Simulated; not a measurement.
# Charge state +1 of Ru_Al in Al2O3 (R-3c), part 2 of 2

Aim: the structure, spin and electronic states of Ru_Al in Al2O3 (R-3c) with charge +1. The model is a cell of 80 host atoms with 1 Al taken out and 1 Ru put in.

Plane-wave PAW DFT, PBEsol; relaxation and single points of a defect supercell at fixed charge in a uniform background.

So far: The starting structure; Geometry, PBEsol.

## Step 3: Levels and charges at this geometry

Level of this step: plane-wave PAW DFT, PBEsol; single point of a charged defect supercell on the structure relaxed with PBEsol; PAW set soft_1.

Defect states can disperse in a cell of this size, so the energy is taken again at a 2×2×2 shifted mesh, on the relaxed structure. This run also reports how far each state near the gap is spread, and the spin density at the nuclei.

The sampling is now a 2×2×2 shifted mesh.

The input, qp1_M2.point/input.yaml:

```yaml
crystal:
  checkpoint: "../qp1_M2.relax.run"
  host: checkpoint
total_charge: 1
basis:
  ecutwfc: 420
  xc_grid: 2
hamiltonian:
  xc: pbesol
  pseudopotentials: { kind: paw, paw: { folder: soft_1 }, xc_functional: pbe }
kpoints:
  mp_grid: { grid: [2, 2, 2], shift: [0.5, 0.5, 0.5] }
magnetization:
  spin_polarized: true
  initial_magnetization: 2
  spin_locking: { lock_magnetization: hard }
scf:
  occupations: { method: fermi_dirac, width: 0.01 }
  max_iter: 60
output:
  forces: true
  eigenvalues: true
  charged_corrections:
    epsilon: [3.29, 3.29, 3.26]
    static_epsilon: [9.66, 9.66, 11.75]
    defect_position: [0.426023, 0.426023, 0.426023]
  eigenstates: { localisation: true }
  populations: true
  efg: {}
checkpoint:
  read: "../qp1_M2.relax.run"
  write: "../qp1_M2.point.run"
  compress: false
  write_wavefunctions: false
  write_every: 100000
```

Launch:

```sh
> dft run input.yaml --threads 4 --pin off --max-ram 15073MiB --backend cpu --events-out ev --progress --plain --runs-dir out
```

Numbers of over 12 decimals in the logs are rounded to 6 here.

What it wrote:

```text
[...]
crystal.checkpoint: the structure is that of <dir>, a `relax` run, at its step 9: its result, under pbesol at a charge of 1 e; 80 atoms read, 1 with a starting moment; crystal.structure_sha256 for this input is
Ru: output.efg is read without spin–orbit coupling, which moves field gradients at and beside such atoms by some per cent and up to a factor of two; PAW files take it under magnetization.noncollinear and magnetization.spin_orbit
[...]
Crystal: 80 atoms, lattice volume = 684.717 Å³
Basis set: ecut = 420 eV, 13355 PW (Γ), exchange–correlation on 144×144×144 points (8 copies of the dense FFT grid, shifted against one another)
Bands: 279, of which v1, the nominal top of the filled ones, is band 198 counted from 1 (197 counted from 0)
Symmetry: 1 space group operations
[...]
k-points: 4 of 8 (time reversal used)
[...]
Stability of the state it starts from, as read at its close in the collinear treatment: not read negative (Ritz values of 1 − χ₀K, real part plus size of imaginary part, from 0.26 to 0.33, by its mixing steps under no symmetry); [...]
Starting moments: Σ|m| = 2 μB on 1 of 80 sites; this step starts from the density that it was given
[...]
iter 1 solved again at ethr=2.50e-7 eV; its pass at ethr=3.10e-3 eV (dr2=9.89e-4 eV) is discarded
[...]
SCF iter   9: F=-49126.001261 eV  HF=-49126.001261 eV  |F-HF|=1.14e-8  |Δ(HF+E_count)|=   5.38e-9  Δρ=1.66e-6 (↑6.91e-7 ↓1.66e-6)  dr2=1.74e-8  dr2_m=3.67e-9  M=2.000 μB ∫|m|=2.087 μB  ethr=4.12e-12  ⟨swp⟩=3.5  Hψ=5444  notcnv=0
SCF 1 converged in 9 iterations: F = -49126.001261 eV  dr2 = 1.74e-8
[...]
SCF converged after 9 iterations
[...]
Magnetization: 2.0000 μB (199.0000 up, 197.0000 down)
Absolute magnetization: 2.0931 μB (∫|ρ↑−ρ↓|, with the PAW one-centre terms)
[...]
Per-site moments (μB) at R_I (Å): [(0.000620884, 0.752383), (1.042299, 0.791074), (6.65710322771422e-5, 0.767040), [... 77 left out ...]
Free energy (F): -49126.001261 eV
[...]
Internal energy: -49126.000459 eV  (E = F + TS)
E sigma→0 (E₀):  -49126.000860 eV
Entropy (-TS):   -0.000802 eV (-0.010 meV/atom)
Fermi energy:    9.589448 (↑ 10.689200, ↓ 9.589448) eV
[...]
--- Forces (eV/Å), atoms counted from 1 ---
  atom   1  Al     0.00101063     0.00192776     0.00147638
  atom   2  Ru     0.02207949    -0.00850109    -0.03079756
  [... 15 atoms left out ...]
  atom  18  O      0.00692505    -0.00486569    -0.00420203
  [... 1 atom left out ...]
  atom  20  O     -0.00539552     0.01065907     0.02450972
  [... 4 atoms left out ...]
  atom  25  O      0.00480517     0.00162201    -0.00175274
  atom  26  O      0.00336232     0.01925311     0.02892508
  [... 6 atoms left out ...]
  atom  33  Al     0.00237931     0.00569494     0.00798049
  [... 13 atoms left out ...]
  atom  47  O     -0.01070874     0.00215869    -0.00129670
  [... 1 atom left out ...]
  atom  49  O     -0.01820864    -0.01216413     0.00266586
  [... 3 atoms left out ...]
  atom  53  Al    -0.00793748     0.00187580     0.00677276
  [... 27 atoms left out ...]
  max |Σ_I F_I| component: 3.59e-5 eV/Å
--- PAW observables at the nuclei: V_zz in 10²¹ V/m², potentials from the cell's mean, atoms counted from 1 ---
  atom   1  Al V_zz =    +1.786109   η = 0.0519   by run symmetry: allowed
            electrostatic potential = -1231.500478 V   contact ρ = 10082.007313 e/Å³   contact ρ_s (e/Å³): all electrons +0.036030, valence +0.036671
  atom   2  Ru V_zz =   +20.003082   η = 0.4422   by run symmetry: allowed
[...]
atom  18  O  V_zz =    -4.660504   η = 0.9178   by run symmetry: allowed
[...]
atom  20  O  V_zz =    +5.447861   η = 0.2008   by run symmetry: allowed
[...]
atom  25  O  V_zz =    +4.897786   η = 0.7997   by run symmetry: allowed
[...]
atom  26  O  V_zz =    +4.739334   η = 0.9004   by run symmetry: allowed
[...]
atom  33  Al V_zz =    -0.604643   η = 0.2399   by run symmetry: allowed
[...]
atom  47  O  V_zz =    -5.800602   η = 0.6703   by run symmetry: allowed
[...]
atom  49  O  V_zz =    -6.123837   η = 0.8923   by run symmetry: allowed
[...]
atom  53  Al V_zz =    -0.702318   η = 0.1581   by run symmetry: allowed
[...]
F Makov-Payne    = n/a  (the rows are of the electrons' constant alone; dft place-levels tells what screens the charge)
[...]
--- Band table (eV; the first three rows and the last of 8) ---
[...]
[... further k-points left out ...]
--- Löwdin populations: 80 sites ---
  site symbol       q [e]    m [muB]
     0     Al      1.7533     0.0069
     1     Ru     14.5843     1.4741
  [... 15 atoms left out ...]
    17      O      6.6835     0.0664
  [... 1 atom left out ...]
    19      O      6.6804     0.0795
  [... 4 atoms left out ...]
    24      O      6.6861     0.0462
    25      O      6.6558     0.1415
  [... 6 atoms left out ...]
    32     Al      1.7581     0.0010
  [... 13 atoms left out ...]
    46      O      6.7006     0.0209
  [... 1 atom left out ...]
    48      O      6.6949     0.0566
  [... 3 atoms left out ...]
    52     Al      1.7558     0.0050
  [... 27 atoms left out ...]
  spilling = 0.007614 (of n_electrons = 396.000000)
```

The job ended after 2.4 min (4 threads of Arm Neoverse V2, shared host; peak memory 4.1 GiB).

In the SCF lines HF is the Harris–Foulkes energy and dr2 the Hartree energy of the density residual, in eV; the loop may stop once dr2 is under the threshold and the program's other checks hold. Hψ counts applications of the Hamiltonian.

Under PBEsol at a 2×2×2 shifted mesh the largest force component on this structure is 0.03 eV/Å.

States next to the filling edge at the first k-point, on the run's own zero (eigenstates.tsv). The participation number counts the atoms that a state is spread over, of 80; bands count from 0.

```csv
spin,band,energy (eV),occupation,participation,largest share on,share
down,191,7.544,1.00,39.7,O15,0.05
down,192,7.553,1.00,36.0,O39,0.07
down,193,7.575,1.00,29.4,O35,0.06
down,194,7.725,1.00,48.7,O69,0.03
down,195,7.740,1.00,47.6,O37,0.03
down,196,9.537,0.99,2.3,Ru2,0.64
down,197,9.639,0.01,2.4,Ru2,0.64
down,198,9.769,0.00,2.4,Ru2,0.64
down,199,12.852,0.00,2.9,Ru2,0.56
down,200,12.891,0.00,2.8,Ru2,0.57
down,201,14.189,0.00,79.0,Al1,0.02
up,193,7.570,1.00,29.0,O35,0.06
up,194,7.713,1.00,48.0,O69,0.03
up,195,7.733,1.00,46.7,O37,0.04
up,196,8.478,1.00,3.6,Ru2,0.51
up,197,8.585,1.00,3.3,Ru2,0.53
up,198,9.030,1.00,2.7,Ru2,0.60
up,199,12.358,0.00,3.0,Ru2,0.54
up,200,12.398,0.00,3.1,Ru2,0.53
up,201,14.172,0.00,79.0,Al1,0.02
up,202,15.646,0.00,77.7,Al1,0.02
up,203,16.699,0.00,70.6,Al1,0.03
```

Under PBEsol at the first k-point of a 2×2×2 shifted mesh, the highest filled state is spin down, spread over 2 of 80 atoms, and the lowest empty one, 0.10 eV above it, is spin down, spread over 2 of 80 atoms.

Valence electrons by atom (Löwdin), nearest atoms first, with the excess over far atoms of the same element, which can also hold differences between inequivalent host sites (the log counts sites from 0):

```csv
atom,distance from the centre (Å),electrons,excess
Ru2,0.06,14.584,-
O26,1.90,6.656,-0.114
O20,1.94,6.680,-0.090
O49,1.94,6.695,-0.075
O18,2.01,6.684,-0.086
O25,2.04,6.686,-0.084
O47,2.05,6.701,-0.069
Al1,2.75,1.753,0.016
```

The largest moments in the atoms' spheres: Ru2 1.04, O26 0.12, O20 0.06, O18 0.05, O49 0.05, O25 0.04 μB.

Isotropic hyperfine couplings from the contact spin densities (Fermi contact term with core polarisation, no dipolar part), the largest:

```csv
atom,isotope,distance from the centre (Å),contact spin density (e/Å³),A (MHz)
Ru2,101Ru,0.06,-3.01,51.4
Al53,27Al,2.85,0.121,10.5
Al63,27Al,2.86,0.0965,8.3
Al21,27Al,3.28,0.0785,6.8
Al34,27Al,3.54,0.0605,5.2
Al64,27Al,3.55,0.0508,4.4
Al1,27Al,2.75,0.0360,3.1
Al14,27Al,3.54,0.0347,3.0
Al41,27Al,3.27,0.0321,2.8
Al24,27Al,3.54,0.0277,2.4
```

## Step 4: Results

```yaml
charge: +1
total_moment: 2.00 μB, locked in the input
energy_gained_in_the_first_finished_relaxation_of_this_state_as_set_up: 2.97 eV, from the randomly displaced start
largest_displacement_from_the_ideal_sites: 0.10 Å
neighbours_of_ru2: O 1.92, O 1.96, O 1.98, O 1.98, O 1.99, O 2.01 Å
correction_by_place_levels_image_charge_and_alignment_pbesol: 0.51 eV
move_of_ru2_off_its_site: 0.06 Å
highest_filled_state_at_the_first_k_point: spin down, spread over 2 of 80 atoms
lowest_empty_state_at_the_first_k_point: 0.10 eV above it, spin down, spread over 2 of 80 atoms
largest_moment_in_an_atom_s_sphere: 1.04 μB on Ru2
largest_contact_hyperfine_coupling: 51 MHz (101Ru, Ru2)
```

In words: At charge +1 the cell relaxes by 2.97 eV from its start (a figure that depends in part on that start) in its first finished relaxation; after the last one (PBEsol) atoms stand up to 0.10 Å from the ideal sites; at the first k-point the highest filled state is spread over 2 of 80 atoms and the lowest empty one lies 0.10 eV above it. place-levels (PBEsol) holds charge +1 at 2 μB (lowest), 0 μB (0.47 eV over the lowest) and 4 μB (2.06 eV over the lowest), and puts (+2/+1) at 0.82 eV and (+1/0) at 1.93 eV above the valence top, with a gap of 6.04 eV. The energy fell by 2.969 eV from the randomly displaced start; against the sites as typed, Al1 ends farthest off, by 0.10 Å, once the mean shift is taken out. Against a neutral run at the same places, place-levels reads the difference in charge as narrow (1.10 Å where it is widest against the cell, wide from 1.36 Å); the carrier so read can be that of either run. Keep in mind: PBEsol makes the gap too small and tends to spread out bound carriers; spin–orbit coupling, which can matter with heavy atoms, is left out.

[Logs are printed without paths, hosts, clocks, repeated set-up lines and the standing remarks that a program may print on its own settings, such as how far it seeks lower states.]

[Hosts, paths, dates, database ids (printed as entryN), source tags and the programs' standing remarks are cut or masked in the printed files.]

[A defect's name tells the site on which it was built; relaxed atoms can leave that site.]

[For some hosts the program warned that the k-mesh of the response run may be too coarse for force constants and the static dielectric constant; such warnings are not shown here.]
